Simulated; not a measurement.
# GdPd3: parallel and opposed starts, part 2 of 2

Aim: find out whether GdPd3 carries moments, and which collinear order costs least.

Plane-wave spin-polarised DFT; first run at PBE with U = 6 eV on Gd f; each input names its own settings.

So far, largest site moment (μB): step 2 (order 1, typed as ferro +) 7.02; step 3 (order 2, typed as antiferro q=(0,1/2,1/2) +−) 7.03.

The database entry behind the starting cell differs from later determinations by our own check (about 0.3 % short), so it need not match the best structure at ambient conditions.

## (4) Start 3: antiferro q=(0,0,1/2) +−

Level of this step: PBE with U = 6 eV on Gd f; plane-wave spin-polarised DFT, collinear, PAW, self-consistent single point; PAW set soft_1.

A self-consistent run from these starting moments shows which magnetic state they lead to.

The cell is doubled to 8 atoms to hold this order.

This run holds the same structure in another cell (b 8.160 → 4.080 Å, c 5.770 → 8.160 Å, α 45.0 → 90.0°).

File input.yaml:

```yaml
crystal:
  lattice:
    - [4.08, 0.0, 0.0]
    - [0.0, 4.08, 0.0]
    - [0.0, 0.0, 8.16]
  atoms:
    - { symbol: Gd, position: [0.0, 0.0, 0.0], spin: 7.0 }
    - { symbol: Gd, position: [0.0, 0.0, 0.5], spin: -7.0 }
    - { symbol: Pd, position: [0.0, 0.5, 0.25] }
    - { symbol: Pd, position: [0.0, 0.5, 0.75] }
    - { symbol: Pd, position: [0.5, 0.0, 0.25] }
    - { symbol: Pd, position: [0.5, 0.0, 0.75] }
    - { symbol: Pd, position: [0.5, 0.5, 0.0] }
    - { symbol: Pd, position: [0.5, 0.5, 0.5] }
magnetization:
  spin_polarized: true
kpoints:
  mp_grid: { grid: [8, 8, 4] }
hamiltonian:
  xc: pbe
  hubbard:
    sites: [{ species: Gd, l: f, u_eff: 6.0 }]
    projectors: ortho-atomic
  pseudopotentials: { kind: paw, paw: { folder: soft_1 } }
scf:
  occupations: { method: fermi_dirac, width: 0.05 }
  lower_state_search: "off"
checkpoint:
  write: ground.run
  compress: false
  write_wavefunctions: false
  write_every: 100000
```

Started as:

```bash
$ dft run input.yaml --threads 4 --pin off --max-ram 8192MiB --backend cpu --events-out ev --progress --plain --runs-dir out
```

Numbers of over 12 decimals in the logs are rounded to 6 here.

What it wrote:

```text
[...]
Crystal: 8 atoms, lattice volume = 135.835 Å³
Basis set: ecut = 420 eV, 2699 PW (Γ)
Bands: 95, of which v1, the nominal top of the filled ones, is band 72 counted from 1 (71 counted from 0)
Symmetry: 16 space group operations
[...]
k-points: 45 of 256
[...]
Starting moments: Σ|m| = 14 μB on 2 of 8 sites
[...]
Free energy (F): -60508.785220 eV
[...]
Internal energy: -60508.764233 eV  (E = F + TS)
E sigma→0 (E₀):  -60508.774727 eV
Entropy (-TS):   -0.020987 eV (-2.623 meV/atom)
Fermi energy:    18.650502 eV
[...]
Occupation matrices written to <dir>
[key lines of the parts left out:]
SCF converged after 15 iterations
Magnetization: 0.0000 μB (72.0000 up, 72.0000 down)
```

Wall time 16 s (4 threads of Intel Xeon at 2.70GHz, shared host); peak memory 1.2 GiB.

Site moment by atom:

| atom | site moment (μB) |
| --- | --- |
| Gd1 | 7.03 |
| Gd2 | -7.03 |
| Pd3 | 0.00 |
| Pd4 | 0.00 |
| Pd5 | 0.00 |
| Pd6 | 0.00 |
| Pd7 | -0.02 |
| Pd8 | 0.02 |

The run ends antiferromagnetic, with moments up to 7.03 μB, 0.756 meV an atom below the first run in free energy.

## (5) Start 4: antiferro q=(1/2,1/2,1/2) +−

The density is converged from the given moments; the state reached depends on that start.

The cell is doubled to 8 atoms to hold this order.

This run holds the same structure in another cell (a 4.080 → 8.160 Å, b 4.080 → 5.770 Å, c 8.160 → 5.770 Å, α 90.0 → 60.0°, β 90.0 → 45.0°, γ 90.0 → 45.0°).

input.yaml, the sections that differ from step 4:

```yaml
crystal:
  lattice:
    - [8.16, 0.0, 0.0]
    - [4.08, 4.08, 0.0]
    - [4.08, 0.0, 4.08]
  atoms:
    - { symbol: Gd, position: [0.0, 0.0, 0.0], spin: 7.0 }
    - { symbol: Gd, position: [0.5, 0.0, 0.0], spin: -7.0 }
    - { symbol: Pd, position: [0.5, 0.5, 0.5] }
    - { symbol: Pd, position: [0.0, 0.5, 0.5] }
    - { symbol: Pd, position: [0.0, 0.0, 0.5] }
    - { symbol: Pd, position: [0.5, 0.0, 0.5] }
    - { symbol: Pd, position: [0.0, 0.5, 0.0] }
    - { symbol: Pd, position: [0.5, 0.5, 0.0] }
kpoints:
  mp_grid: { grid: [4, 8, 8] }
# magnetization, hamiltonian, scf, checkpoint: as in step 4
```

What it wrote:

```text
[...]
Crystal: 8 atoms, lattice volume = 135.835 Å³
Basis set: ecut = 420 eV, 2685 PW (Γ)
Bands: 95, of which v1, the nominal top of the filled ones, is band 72 counted from 1 (71 counted from 0)
Symmetry: 48 space group operations
[...]
k-points: 19 of 256
[...]
Starting moments: Σ|m| = 14 μB on 2 of 8 sites
[...]
Free energy (F): -60508.784630 eV
[...]
Internal energy: -60508.762152 eV  (E = F + TS)
E sigma→0 (E₀):  -60508.773391 eV
Entropy (-TS):   -0.022479 eV (-2.810 meV/atom)
Fermi energy:    18.653604 eV
[...]
Occupation matrices written to <dir>
[key lines of the parts left out:]
SCF converged after 14 iterations
Magnetization: 0.0000 μB (72.0000 up, 72.0000 down)
```

Run time: 6.9 s. Hardware: 4 threads; peak memory 0.88 GiB; 25 s of CPU time.

The run ends antiferromagnetic, with moments up to 7.03 μB, 0.682 meV an atom below the first run in free energy.

## (6) The states side by side

Lowest of the starts tried; no proof of the ground state. Ranking, by row:

| typed order | final state | order kept | energy over the lowest (meV an atom) | energy (meV a magnetic atom) | largest moment (μB) | net moment (μB a cell) | atoms |
| --- | --- | --- | --- | --- | --- | --- | --- |
| antiferro q=(0,1/2,1/2) +- | antiferromagnetic | yes | 0 | 0 | 7.031 | 0 | 8 |
| antiferro q=(0,0,1/2) +- | antiferromagnetic | yes | 0.258 | 1.033 | 7.029 | 0 | 8 |
| antiferro q=(1/2,1/2,1/2) +- | antiferromagnetic | yes | 0.332 | 1.328 | 7.027 | 0 | 8 |
| ferro + | ferromagnetic | yes | 1.014 | 4.057 | 7.022 | 7.03 | 4 |

## (7) Check by the couplings

Couplings from a run on the lowest state (constrained moments), for some of the shells:

| pair | distance (Å) | mean J (meV) | range within the shell (meV) |
| --- | --- | --- | --- |
| Gd–Gd | 4.08 | -0.188 | 0.065 |
| Gd–Gd | 5.77 | -0.00611 | 0.017 |
| Gd–Gd | 7.07 | 0.0263 | 0 |
| Gd–Gd | 8.16 | -0.0259 | 0 |
| Gd–Gd | 9.12 | 0.00255 | 0 |

With E = −Σ J e·e over ordered pairs, summed pair by pair out to 9.99 Å, the orders cost (meV a magnetic atom):

| typed order | self-consistent | from the couplings |
| --- | --- | --- |
| antiferro q=(0,1/2,1/2) +- | 0.0 | 0.0 |
| antiferro q=(0,0,1/2) +- | 1.0 | 1.3 |
| antiferro q=(1/2,1/2,1/2) +- | 1.3 | 0.9 |
| ferro + | 4.1 | 2.6 |

## (8) Summary of results

| Quantity | Value |
| --- | --- |
| lowest state found | antiferromagnetic (typed antiferro q=(0,1/2,1/2) +−) |
| largest site moment in that state | 7.03 μB |
| net moment a cell in that state | 0 μB |
| next state | antiferromagnetic, 1.03 meV a magnetic atom higher |

What this shows: Of the runs that finished, the antiferromagnetic state from the start «antiferro q=(0,1/2,1/2) +−» lies lowest, with moments up to 7.03 μB, 1.0 meV a magnetic atom below the next, another antiferromagnetic state. The two lowest states lie so close that the mesh, the functional or spin–orbit coupling could swap them. The moments on Gd change by no more than 1 % between the orders, so they keep their size. A coupling run on the lowest state with moments reads a negative rotation (-0.87 meV a cell at q = (0.38, 0.25, 0.00) of its cell, a point of a coarse mesh), so another order, collinear or not, may lie lower; for orders in the ranking the self-consistent energies outweigh this reading. The couplings rank the orders otherwise than the self-consistent runs; why was not tested.

To bear in mind: Only free energies at a smearing of 0.05 eV are compared; with states at the Fermi level the differences shift at zero width. Only the starts of this study were tried, which is no proof of the ground state: further patterns and wavevectors are not in the ranking. The cell is a database entry; whether it is the phase that this substance takes at low temperature was not checked, so the results belong to this structure alone. The program's own search for lower states was off in the run that this rests on. The 4f shell is half filled, so it carries no orbital moment to first order.

[Logs and program files are shortened in this print: banners, set-up blocks, solver, clock and traceback lines can be left out without a mark of their own.]

[Logs are printed without paths, hosts, clocks, repeated set-up lines and the standing remarks that a program may print on its own settings, such as how far it seeks lower states.]

[Hosts, paths, dates, database ids (printed as entryN), source tags and the programs' standing remarks are cut or masked in the printed files.]

[Where a cell is said to come from a database of computed structures, the database is the Materials Project.]
